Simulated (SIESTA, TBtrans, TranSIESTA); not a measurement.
# Transport through point contact of two Ag(111) tips, apexes (Ag and Ag) 3.28 Å apart as built, 3 x 3 cell (relaxed at zero bias, lead layers held), part 4 of 4

The experiment to be met: in break junctions of the monovalent metals, Ag among them, the last plateau before tunnelling lies close to 1 G0 and is taken as a one-atom contact (Quantum properties of atomic-sized conductors (review, 2002), arXiv cond-mat/0208239). A study of how the conductance of point contact of two Ag(111) tips, apexes (Ag and Ag) 3.28 Å apart as built, 3 x 3 cell (relaxed at zero bias, lead layers held) changes with the level of theory. The current runs along the third cell vector; the first and last atoms are layers of the leads.

SIESTA 5.4.2, TBtrans 5.4.2 and TranSIESTA 5.4.2; PBE, numerical atomic orbitals (SZP), PseudoDojo norm-conserving files converted to PSML; other levels are named step by step (the session's first sound run).

So far, transmission at the Fermi level: step 5 (T(E) at 0 V, case PBE, SZP, periodic) 0.554; step 7 (case basis SZ) 0.354; step 9 (case basis DZP) 0.574; step 11 (LDA PseudoDojo norm-conserving, case functional LDA) 0.544; step 12 (case transverse k mesh 1×1) 0.0348.

### Step 13. Self-consistent junction, 0 V

This step: PBE, numerical atomic orbitals (SZP), PseudoDojo norm-conserving files converted to PSML; open system by non-equilibrium Green functions (TranSIESTA 5.4.2).

Changed here: open boundaries. A periodic run needs no contour and no self-energies in its cycle; at zero bias it agrees with the open one where the leads screen well.

File DEV.fdf:

```
SystemLabel DEV
NumberOfAtoms 71
NumberOfSpecies 1
%block ChemicalSpeciesLabel
  1 47 Ag
%endblock ChemicalSpeciesLabel
LatticeConstant 1.0 Ang
%block LatticeVectors
  8.803479 0.000000 0.000000
  4.401740 7.624037 0.000000
  0.000000 0.000000 27.000436
%endblock LatticeVectors
AtomicCoordinatesFormat Ang
%block AtomicCoordinatesAndAtomicSpecies
  0.000000 0.000000 1.198002 1
  1.467247 2.541346 1.198002 1
  2.934493 5.082691 1.198002 1
  2.934493 0.000000 1.198002 1
  4.401740 2.541346 1.198002 1
  5.868986 5.082691 1.198002 1
  5.868986 0.000000 1.198002 1
  7.336233 2.541346 1.198002 1
  8.803479 5.082691 1.198002 1
  1.467247 0.847115 3.594005 1
  2.934493 3.388461 3.594005 1
  4.401740 5.929806 3.594005 1
  4.401740 0.847115 3.594005 1
  5.868986 3.388461 3.594005 1
  7.336233 5.929806 3.594005 1
  7.336233 0.847115 3.594005 1
  8.803479 3.388461 3.594005 1
  10.270726 5.929806 3.594005 1
  2.934493 1.694230 5.990009 1
  4.401740 4.235576 5.990009 1
  5.868986 6.776922 5.990009 1
  5.868986 1.694230 5.990009 1
  7.336233 4.235576 5.990009 1
  8.803479 6.776922 5.990009 1
  8.803479 1.694230 5.990009 1
  10.270726 4.235576 5.990009 1
  11.737973 6.776922 5.990009 1
  4.462582 2.576470 8.179332 1
  7.288700 2.574923 8.178274 1
  5.874298 5.024735 8.178274 1
  5.876087 3.392560 10.374734 1
  5.869605 3.388819 14.211002 1
  4.462414 2.576376 16.420628 1
  7.277431 2.573133 16.420408 1
  5.867115 5.015874 16.420408 1
  2.934493 1.694230 18.614423 1
  4.401740 4.235576 18.614423 1
  5.868986 6.776922 18.614423 1
  5.868986 1.694230 18.614423 1
  7.336233 4.235576 18.614423 1
  8.803479 6.776922 18.614423 1
  8.803479 1.694230 18.614423 1
  10.270726 4.235576 18.614423 1
  11.737973 6.776922 18.614423 1
  0.000000 0.000000 21.010427 1
  1.467247 2.541346 21.010427 1
  2.934493 5.082691 21.010427 1
  2.934493 0.000000 21.010427 1
  4.401740 2.541346 21.010427 1
  5.868986 5.082691 21.010427 1
  5.868986 0.000000 21.010427 1
  7.336233 2.541346 21.010427 1
  8.803479 5.082691 21.010427 1
  1.467247 0.847115 23.406430 1
  2.934493 3.388461 23.406430 1
  4.401740 5.929806 23.406430 1
  4.401740 0.847115 23.406430 1
  5.868986 3.388461 23.406430 1
  7.336233 5.929806 23.406430 1
  7.336233 0.847115 23.406430 1
  8.803479 3.388461 23.406430 1
  10.270726 5.929806 23.406430 1
  2.934493 1.694230 25.802434 1
  4.401740 4.235576 25.802434 1
  5.868986 6.776922 25.802434 1
  5.868986 1.694230 25.802434 1
  7.336233 4.235576 25.802434 1
  8.803479 6.776922 25.802434 1
  8.803479 1.694230 25.802434 1
  10.270726 4.235576 25.802434 1
  11.737973 6.776922 25.802434 1
%endblock AtomicCoordinatesAndAtomicSpecies
XC.Functional GGA
XC.Authors PBE
PAO.BasisSize SZP
PAO.EnergyShift 0.01 Ry
PAO.SplitNorm 0.15
Mesh.Cutoff 300 Ry
ElectronicTemperature 300 K
Spin non-polarized
MaxSCFIterations 200
SCF.MustConverge true
SCF.DM.Tolerance 0.002
SCF.H.Tolerance 0.03 eV
TS.SCF.DM.Tolerance 0.0001
TS.SCF.H.Tolerance 2.205e-04 Ry
SCF.Mixer.Method Pulay
SCF.Mixer.Weight 0.05
SCF.Mixer.History 10
WriteMullikenPop 1
%block kgrid.MonkhorstPack
  4 0 0 0.0
  0 4 0 0.0
  0 0 2 0.0
%endblock kgrid.MonkhorstPack
%block TS.Elecs
  Left
  Right
%endblock TS.Elecs
%block TS.Elec.Left
  HS ELEC.TSHS
  chemical-potential Left
  semi-inf-direction -A3
  electrode-position 1
  bulk false
  Eta 0.0001 eV
  Out-of-core true
  tbt.Out-of-core false
%endblock TS.Elec.Left
%block TS.Elec.Right
  HS ELEC.TSHS
  chemical-potential Right
  semi-inf-direction +A3
  electrode-position end -1
  bulk false
  Eta 0.0001 eV
  Out-of-core true
  tbt.Out-of-core false
%endblock TS.Elec.Right
%block TS.ChemPots
  Left
  Right
%endblock TS.ChemPots
%block TS.ChemPot.Left
  mu V/2
  contour.eq
    begin
      C-Left
      T-Left
    end
%endblock TS.ChemPot.Left
%block TS.Contour.C-Left
  part circle
  from -110.0 eV + V/2 to -10 kT + V/2
  points 40
  method g-legendre
%endblock TS.Contour.C-Left
%block TS.Contour.T-Left
  part tail
  from prev to inf
  points 10
  method g-fermi
%endblock TS.Contour.T-Left
%block TS.ChemPot.Right
  mu -V/2
  contour.eq
    begin
      C-Right
      T-Right
    end
%endblock TS.ChemPot.Right
%block TS.Contour.C-Right
  part circle
  from -110.0 eV - V/2 to -10 kT - V/2
  points 40
  method g-legendre
%endblock TS.Contour.C-Right
%block TS.Contour.T-Right
  part tail
  from prev to inf
  points 10
  method g-fermi
%endblock TS.Contour.T-Right
TS.Elecs.Neglect.Principal true
TS.Contours.Eq.Pole 2.5 eV
%block TS.Contours.nEq
  neq
%endblock TS.Contours.nEq
%block TS.Contour.nEq.neq
  part line
  from -|V|/2 - 5 kT to |V|/2 + 5 kT
  delta 0.02 eV
  method mid-rule
%endblock TS.Contour.nEq.neq
SaveElectrostaticPotential true
DM.UseSaveDM true
SolutionMethod transiesta
TS.Voltage 0 eV
TS.SCF.dQ.Converge false
TS.Contours.nEq.Eta 0.005 eV
```

Started as:

```
> OMP_NUM_THREADS=1 mpirun -n 8 siesta DEV.fdf > open.scf0.out
```

What it wrote:

```text
[set-up: chosen lines alone; mixer, timer, moment and ruler lines and repeats of a warning are left out throughout]
                           *  WELCOME TO SIESTA  *
reinit: Reading from file DEV.fdf
reinit: System Label: DEV
Semicore shell(s) with  8 electrons included in the valence for Ag
# WARNING: This information might be incomplete!
siesta: System type = bulk
initatomlists: Number of atoms, orbitals, and projectors:     71   923  1278
redata: Spin configuration                          = none
redata: Mesh Cutoff                                 =   300.0000 Ry
redata: Max. number of SCF Iter                     =      200
Total number of electrons:  1349.000000
siesta: k-grid: Number of k-points = 23
Electrode: Left has very few k-points in the semi-infinite direction, at least 20 is recommended.
ts: Voltage                                         =    0.0000 Volts
ts: Electronic temperature                          =  300.000000 K
ts: Solution method                                 =    BTD
ts:           >> Electrodes <<
ts: >> Left
ts:   Semi-infinite direction for electrode         = negative wrt. E3
ts:   Chemical shift                                =    0.000000 eV
ts:   Electronic temperature                        =  300.000000 K
ts:   Bulk H, S in electrode region                 =    F
ts: >> Right
ts:   Semi-infinite direction for electrode         = positive wrt. E3
ts:   Chemical shift                                =    0.000000 eV
ts:   Electronic temperature                        =  300.000000 K
ts:   Bulk H, S in electrode region                 =    F
ts:            >> Residual contour <<
ts:    Number of poles                              =   16
ts:          >> Equilibrium contour <<
 Left principal cell is perfect!
 Right principal cell is perfect!
Attempting to read DM, EDM from TSDE file... Failed...
Attempting to read DM from file... Failed...
transiesta: Initialization run using siesta
InitMesh: MESH = 80 x 80 x 288 = 1843200
InitMesh: Mesh cutoff (required, used) =   300.000   304.307 Ry
[...]
iscf     Eharris(eV)        E_KS(eV)     FreeEng(eV)     dDmax    Ef(eV) dHmax(eV)
   scf:    1  -298648.688479  -299147.795690  -299147.865455  0.672860 -0.485698 44.269292
   scf:    2  -298845.004229  -299173.991925  -299174.035837  0.198132 -0.051368 63.200345
   scf:    3  -299327.088318  -299271.745343  -299271.810853  0.071633 -0.509427 27.614154
   scf:    4  -299383.196657  -299342.699144  -299342.756604  0.090894 -1.894461  7.784488
   scf:    5  -299355.383647  -299349.985527  -299350.038713  0.010478 -1.936947  7.925437
[... further lines left out ...]
ts-scf:  198  -299334.134174  -299337.589552  -299337.589552  0.016690 -3.293229  0.113416
ts-q:   314.969   506.950     1.564   506.612     3.236 -0.122E+02
ts-scf:  199  -299356.293698  -299348.040042  -299348.040042  0.043468 -3.293229  0.461042
ts-q:   314.382   506.494     1.518   506.213     3.225 -0.137E+02
ts-scf:  200  -299335.016296  -299340.764058  -299340.764058  0.031598 -3.293229  0.200908
SCF_NOT_CONV: SCF did not converge in maximum number of steps (required).
[...]
Stopping Program from Node:    0
```

Run time: 1.6 h. Hardware: 8 MPI ranks of Arm Neoverse N1, shared host; peak memory 2.2 GiB.

The run stopped without converging, so none of its numbers is a property of the system.

The cycle did not settle within its cap; gentler mixing or a higher electronic temperature are the usual first tries.

### Step 14. Levels compared

This step: transmission of one junction over levels of basis, functional and code, with cost (SIESTA post-processed).

The levels are set side by side. They share one geometry, unless a row names other leads, so they differ by the settings that each row names.

Times from shared hosts. Ladder, by row:

```
                level  program  T at E_F, sum over listed spins  conductance (G0)  r.m.s. of T(E) from the first row  core-minutes, all zero-bias steps
   PBE, SZP, periodic  TBtrans                           0.5538            0.5551                                  0                              173.9
             basis SZ  TBtrans                            0.354            0.3539                             0.1521                              73.35
            basis DZP  TBtrans                           0.5735            0.5737                             0.0307                              483.8
       functional LDA  TBtrans                           0.5442            0.5452                           0.009482                              169.6
transverse k mesh 1×1  TBtrans                           0.0348           0.05519                             0.3647                              109.8
```

1e-10 stands for smaller values and for energies where a level's lead has no channel. Table of transmission by energy, zero at the Fermi level:

```
energy (eV)  PBE, SZP, periodic  basis SZ  basis DZP  functional LDA  transverse k mesh 1×1
     -1.000               0.165     0.278      0.174           0.161                  0.200
     -0.920               0.186     0.287      0.196           0.181                  0.235
     -0.800               0.222     0.299      0.233           0.216                  0.300
     -0.720               0.248     0.307      0.260           0.242                  0.353
     -0.600               0.293     0.317      0.307           0.286                  0.451
     -0.520               0.331     0.323      0.346           0.323                  0.534
     -0.400               0.399     0.332      0.419           0.390                  0.696
     -0.320               0.451     0.338      0.473           0.442                  0.839
     -0.200               0.512     0.345      0.486           0.474                  0.868
     -0.120               0.554     0.349      0.521           0.538                  0.912
      0.000               0.554     0.354      0.574           0.544                 0.0348
      0.120               0.606     0.358      0.628           0.596                 0.0366
      0.200               0.639     0.361      0.665           0.630                 0.0435
      0.240               0.655     0.362      0.686           0.646                 0.0477
      0.280               0.672     0.363      0.508           0.663                 0.0524
      0.320               0.517     0.365      0.449           0.501                 0.0576
      0.400               0.450     0.367      0.444           0.442                 0.0695
      0.480               0.460     0.369      0.458           0.453                 0.0841
      0.600               0.487     0.372      0.485           0.482                  0.113
      0.720               0.517     0.376      0.512           0.513                  0.153
      0.800               0.537     0.379      0.531           0.535                  0.189
      0.880               0.558     0.382      0.548           0.556                  0.235
      1.000               0.585     0.387      0.568           0.586                  0.329
```

### Step 15. Results

```
conductance, PBE, SZP, periodic                                                      : 0.555 G₀
conductance, basis SZ                                                                : 0.354 G₀
conductance, basis DZP                                                               : 0.574 G₀
conductance, functional LDA                                                          : 0.545 G₀
conductance, transverse k mesh 1×1                                                   : 0.0552 G₀
largest force component left on a free atom in the relaxation shown, at its settings : 0.0376 eV/Å
```

In words: With T(E) at one k-point, a test of sampling and no level, the conductance is 0.0552 G0. The conductance is 0.574 G0 by basis DZP and spans 0.354 (basis SZ) to 0.574 G0 (basis DZP) over the 4 levels of the ladder counted here; side tests aren't counted. So the choice matters moderately. Against the experiment, the case PBE, SZP, periodic gives 0.555 G0, which is lower; 0 of the 5 cases fall between 0.9 and 1.05 G0. A histogram averages over many geometries, of which this is one. Among rungs that give a conductance the cost spans 73 to 484 core-minutes on shared hosts, where costs within about 30 % count as alike and the number of cycles enters too; among the ladder's rungs the cheapest within 10 % of the conductance by PBE, SZP, periodic is functional LDA or PBE, SZP, periodic, a match at the Fermi level that need not hold over the whole curve. The lower face lies in the electrode layer itself, so the junction's own Hamiltonian is kept there and the leads enter by their self-energies alone. In the case transverse k mesh 1×1 T(E) doesn't run one way near the Fermi level; it lies from 0.033 to 0.13 within 0.08 eV. T(E) is not on one transverse mesh throughout (4×4 and 1×1), so differences between cases hold the meshes' errors too. After the relaxation the apexes stand 3.84 Å apart. Of the session's 19 records, 6 are not shown: repeated electrode runs and relaxations, cycles of the same form as earlier ones, some side tests of settings, or summaries that rest on unsound runs.

[Logs are printed without paths, hosts, clocks, repeated set-up lines and the standing remarks that a program may print on its own settings, such as how far it seeks lower states.]

[Hosts, paths, dates, database ids (printed as entryN), source tags and the programs' standing remarks are cut or masked in the printed files.]

[The hand estimate by Mott's formula is printed only where it lies within 25 % of the full integral.]
